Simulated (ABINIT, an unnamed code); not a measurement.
# SnSe2 (P-3m1): one start, several treatments of the self-energy, part 2 of 2

Wanted: the gap of SnSe2 (P-3m1) under several approximations, with cost.

ABINIT 10.8.3; PBE and many-body steps on it, plane waves. Known limits of the many-body steps: not at the basis limit; no spin-orbit coupling; coarse k mesh.

So far. Step 5 (G0W0, von der Linden-Horsch plasmon pole): Against G0W0 in ABINIT (3×3×2 mesh, 237 bands, screening to 176.9 eV, Godby-Needs plasmon pole), the gap moves by +0.090 eV. Step 6 (G0W0, Engel-Farid plasmon pole): Against G0W0 in ABINIT (3×3×2 mesh, 237 bands, screening to 176.9 eV, Godby-Needs plasmon pole), the gap moves by −0.037 eV.

### Step 7. One-shot Hartree-Fock

This step: one-shot Hartree-Fock on PBE, plane waves, norm-conserving pseudopotentials.

The input, run.abi:

```
acell 3*1.0 Angstrom
rprim 
  3.810999999987 0.000000000003 0.000000000000
  -1.905499999996 3.300422813810 0.000000000000
  0.000000000000 0.000000000000 6.136000000000
ntypat 2
znucl 50 34
natom 3
typat 1 2 2
xred 
  0.000000000000 0.000000000000 0.000000000000
  0.333333333333 0.666666666667 0.249000000000
  0.666666666667 0.333333333333 0.751000000000
pp_dirpath "pseudos"
pseudos "Sn.upf, Se.upf"
ecut 48
ngkpt 3 3 2
nshiftk 1
shiftk 0 0 0
kptopt 1
chksymbreak 0
istwfk *1
occopt 1
irdwfk 1
optdriver 4
nband 39
gwcalctyp 5
ecutsigx 48
symsigma 1
nkptgw 1
kptgw 
  0.0000000000 0.0000000000 0.0000000000
bdgw 
  33 37
ixc_sigma 40
fftgw 31
indata_prefix "in"
outdata_prefix "out"
tmpdata_prefix "tmp"
```

On the command line:

```console
OMP_NUM_THREADS=1 mpirun -n 4 abinit run.abi > log
```

Numbers of over 12 decimals in the logs are rounded to 6 here.

The program printed:

```text
.Version 10.8.3 of ABINIT. v10.8.2 released Aug 2026.

 Symmetries : space group P-3 m 1 (#164); Bravais hP (primitive hexag.)
[... echo of the input left out ...]
== DATASET  1 ==================================================================
-   mpi_nproc: 4, omp_nthreads: 1 (-1 if OMP is not activated)

--- !DatasetInfo
iteration_state: {dtset: 1, }
dimensions: {natom: 3, nkpt: 6, mband: 39, nsppol: 1, nspinor: 1, nspden: 1, mpw: 8305, }
cutoff_energies: {ecut:  48.0, pawecutdg:  -1.0, }
[...]
35   5.637 -14.683 -16.739   0.000   1.000   0.000 -16.739  -2.056   3.581
       36   6.737 -13.871 -10.050   0.000   1.000   0.000 -10.050   3.822  10.558
       37   8.603 -11.502  -7.047   0.000   1.000   0.000  -7.047   4.455  13.058

== END DATASET(S) ==============================================================
================================================================================

 -outvars: echo values of variables after computation  --------
           etotal      0.0000000000E+00
            nband          39
             nkpt           6
          spgroup         164
 [... the other variables as echoed above ...]

 Calculation completed.
```

Numbers from this step:

```
quasiparticle gap on the points computed              : 6.977 eV
starting gap on the mesh                              : 1.100 eV
k of the valence top                                  : 0, 0, 0
k of the conduction bottom                            : 0, 0, 0
least direct quasiparticle gap on the computed points : 6.977 eV
```

Against G0W0 in ABINIT (3×3×2 mesh, 237 bands, screening to 176.9 eV, Godby-Needs plasmon pole), the gap moves by +5.277 eV.

### Step 8. Screening, 3×3×2 mesh, 237 bands, screening to 176.9 eV

This step: RPA screening on PBE, plane waves, norm-conserving pseudopotentials.

run.abi: that of step 7 with these lines changed.

```diff
@@ -24,14 +24,13 @@
 irdwfk 1
-optdriver 4
-nband 39
-gwcalctyp 5
-ecutsigx 48
-symsigma 1
-nkptgw 1
-kptgw 
-  0.0000000000 0.0000000000 0.0000000000
-bdgw 
-  33 37
-ixc_sigma 40
-fftgw 31
+optdriver 3
+nband 237
+ecuteps 6.5
+inclvkb 2
+awtr 1
+symchi 1
+gwcalctyp 2
+nfreqre 16
+freqremax 40 eV
+nfreqim 8
+spmeth 0
 indata_prefix "in"
```

The program printed:

```text
.Version 10.8.3 of ABINIT. v10.8.2 released Aug 2026.

 Symmetries : space group P-3 m 1 (#164); Bravais hP (primitive hexag.)
[... echo of the input left out ...]
== DATASET  1 ==================================================================
-   mpi_nproc: 4, omp_nthreads: 1 (-1 if OMP is not activated)

--- !DatasetInfo
iteration_state: {dtset: 1, }
dimensions: {natom: 3, nkpt: 6, mband: 237, nsppol: 1, nspinor: 1, nspden: 1, mpw: 8305, }
cutoff_energies: {ecut:  48.0, pawecutdg:  -1.0, }
electrons: {nelect:   7.00000000E+01, charge:   0.00000000E+00, occopt:   1.00000000E+00, tsmear:   1.00000000E-02, }

 SCREENING: Calculation of the susceptibility and dielectric matrices

 Based on a program developped by R.W. Godby, V. Olevano, G. Onida, and L. Reining.
 Incorporated in ABINIT by V. Olevano, G.-M. Rignanese, and M. Torrent.
.Using double precision arithmetic ; gwpc =  8

[... cell and pseudopotentials left out ...]
--------------------------------------------------------------------------------

 ==== K-mesh for the wavefunctions ====
 Number of points in the irreducible wedge :     6
[... list of points left out ...]
 Together with 12 symmetry operations and time-reversal symmetry
 yields    18 points in the full Brillouin Zone.

 ==== Q-mesh for the screening function ====
 Number of points in the irreducible wedge :     6
[... list of points left out ...]
 Together with 12 symmetry operations and time-reversal symmetry
 yields    18 points in the full Brillouin Zone.

 setmesh: FFT mesh size selected  =    27x   27x   50
          total number of points  =        36450

 vcoul_init : cutoff-mode = AUXILIARY_FUNCTION
 q-points for optical limit:   1
     1)      0.000010    0.000020    0.000030

- screening: taking advantage of time-reversal symmetry
- Maximum band index for partially occupied states nbvw = 35
- Remaining bands to be divided among processors   nbcw = 202
- Number of bands treated by each node ~50

 Number of electrons calculated from density =   70.0000; Expected =   70.0000
 average of density, n =  0.134403
 r_s =    1.2111
 omega_plasma =   35.3638 [eV]

 calculating chi0 at frequencies [eV] :
  1    0.000000E+00    0.000000E+00
  2    2.666667E+00    0.000000E+00
  3    5.333333E+00    0.000000E+00
[...]
23    0.000000E+00    9.006554E+01
 24    0.000000E+00    1.268133E+02

--------------------------------------------------------------------------------
  q-point number  1        q = ( 0.000000, 0.000000, 0.000000) [r.l.u.]
--------------------------------------------------------------------------------
[... chi0 elements left out ...]
  [... further frequencies ...]

 No. of calculated frequencies >  15, stop printing
 For q-point:  0.000010 0.000020 0.000030
  dielectric constant =  19.5683
  dielectric constant without local fields =  22.2856

  Average fulfillment of the sum rule on Im[epsilon] for q-point    1 :     51.59  [%]
[... wings left out ...]
  q-point number  2        q = ( 0.333333, 0.000000, 0.000000) [r.l.u.]
--------------------------------------------------------------------------------
[... chi0 elements left out ...]
  [... further frequencies ...]

 No. of calculated frequencies >  15, stop printing
  Average fulfillment of the sum rule on Im[epsilon] for q-point    2 :     54.41  [%]

 [... 4 further q-points ...]
```

This step gave:

```
ε∞ with local fields, on this mesh, along the program's q direction : 19.57
the same without local fields                                       : 22.29
plasma frequency                                                    : 35.36 eV
plane waves in the screening matrix                                 : 391
```

### Step 9. G0W0, contour deformation

This step: G0W0 on PBE, plane waves, norm-conserving pseudopotentials.

run.abi: that of step 8 with these lines changed.

```diff
@@ -24,13 +24,14 @@
 irdwfk 1
-optdriver 3
+optdriver 4
 nband 237
+gwcalctyp 2
+ecutsigx 48
+symsigma 1
+nkptgw 1
+kptgw 
+  0.0000000000 0.0000000000 0.0000000000
+bdgw 
+  33 37
 ecuteps 6.5
-inclvkb 2
-awtr 1
-symchi 1
-gwcalctyp 2
-nfreqre 16
-freqremax 40 eV
-nfreqim 8
-spmeth 0
+irdscr 1
 indata_prefix "in"
```

The program printed:

```text
.Version 10.8.3 of ABINIT. v10.8.2 released Aug 2026.

 Symmetries : space group P-3 m 1 (#164); Bravais hP (primitive hexag.)
[... echo of the input left out ...]
== DATASET  1 ==================================================================
-   mpi_nproc: 4, omp_nthreads: 1 (-1 if OMP is not activated)

--- !DatasetInfo
iteration_state: {dtset: 1, }
dimensions: {natom: 3, nkpt: 6, mband: 237, nsppol: 1, nspinor: 1, nspden: 1, mpw: 8305, }
cutoff_energies: {ecut:  48.0, pawecutdg:  -1.0, }
[...]
34   5.249 -14.622 -16.811   1.797   0.751  -0.331 -14.917  -0.295   4.955
[...]
37   8.603 -11.502  -7.047  -4.226   0.791  -0.265 -11.322   0.181   8.784
       37   0.000   0.000   0.000  -0.002   0.000   0.000  -0.002  -0.002  -0.002

== END DATASET(S) ==============================================================
================================================================================

 -outvars: echo values of variables after computation  --------
           etotal      0.0000000000E+00
            nband         237
             nkpt           6
          spgroup         164
 [... the other variables as echoed above ...]

 Calculation completed.
```

This step gave:

| Item | Value |
| --- | --- |
| G0W0 gap on the points computed | 1.634 eV |
| starting gap on the mesh | 1.100 eV |
| k of the valence top | 0, 0, 0 |
| k of the conduction bottom | 0, 0, 0 |
| least direct G0W0 gap on the computed points | 1.634 eV |

Against G0W0 in ABINIT (3×3×2 mesh, 237 bands, screening to 176.9 eV, Godby-Needs plasmon pole), the gap moves by −0.066 eV.

### Step 10. Side by side

```tsv
run	mesh	bands	screening cutoff (eV)	DFT gap (eV)	gap on the mesh (eV)	direct (eV)	ε∞ used
G0W0, Godby-Needs plasmon pole	3×3×2	237	176.9	1.100	1.700	1.700	19.57
G0W0, von der Linden-Horsch plasmon pole	3×3×2	237	176.9	1.100	1.790	1.790	19.57
G0W0, Engel-Farid plasmon pole	3×3×2	237	176.9	1.100	1.663	1.663	19.57
one-shot Hartree-Fock	3×3×2	-	-	1.100	6.977	6.977	-
G0W0, contour deformation	3×3×2	237	176.9	1.100	1.634	1.634	19.57
```

### Step 11. Outcome

```yaml
g0w0_godby_needs_plasmon_pole: 1.700 eV
g0w0_von_der_linden_horsch_plasmon_pole: 1.790 eV
g0w0_engel_farid_plasmon_pole: 1.663 eV
one_shot_hartree_fock: 6.977 eV
g0w0_contour_deformation: 1.634 eV
known_limits: not at the basis limit; no spin-orbit coupling; coarse k mesh
```

G0W0, von der Linden-Horsch plasmon pole: +0.090 eV against G0W0, Godby-Needs plasmon pole. G0W0, Engel-Farid plasmon pole: −0.037 eV against G0W0, Godby-Needs plasmon pole. One-shot Hartree-Fock: +5.277 eV against G0W0, Godby-Needs plasmon pole. G0W0, contour deformation: −0.066 eV against G0W0, Godby-Needs plasmon pole. Bare exchange alone opens the gap to 6.98 eV; against G0W0, correlation takes back 5.28 eV. Against experiment, by G0W0, Godby-Needs plasmon pole: the gap of 1.70 eV lies +0.49 eV from the measured 1.21 ± 0.04 eV (electronic, 77.6 K, 2018); the gap of 1.70 eV lies +0.70 eV from the measured 1 eV (indirect, quoted 2018); the direct gap of 1.70 eV lies +0.49 eV from the measured 1.207 eV (exciton, 300 K, 2021). An exciton line or allowed optical edge lies below the quasiparticle gap by the binding energy; a forbidden edge can push the onset above it. These are gaps on the mesh, at modest bands and cutoff. The calculation has static nuclei and no excitons; a measured gap holds zero-point and thermal motion, which mostly lowers it. Bands and cutoff are finite, so the gap is not at the basis limit. The miss can reach some tenths of an eV and take either sign; the mesh is an error of its own. In the G0W0 runs levels were corrected at 1 k point alone, so a gap called «on the mesh» is the least over those, and an edge elsewhere would be missed. A denser mesh or path gives a starting gap of 0.75 eV: the GW mesh misses a band edge, so its gaps are not the fundamental one. The 3×3×2 mesh is coarse for this cell, which bears on the long-range parts of exchange and screening. The many-body steps are scalar-relativistic: spin-orbit coupling is not in them.

[Paths, hosts, dates, memory and timing lines, banners, echoed tables and standing remarks are left out of the program output.]

[Logs are printed without paths, hosts, clocks, repeated set-up lines and the standing remarks that a program may print on its own settings, such as how far it seeks lower states.]

[Runs of the session that timed out or met a known fault of the program may be left out.]

[Hosts, paths, dates, database ids (printed as entryN), source tags and the programs' standing remarks are cut or masked in the printed files.]

[G0W0 gaps are taken among the corrected bands and points alone; a level outside them can change the order at an edge.]

[Where the unnamed code stands beside ABINIT at settings called matched, ABINIT's density can come from a denser mesh and the files from another edition; pairs whose starting gaps differed by over 0.03 eV were left out, so agreement reads better than it is.]
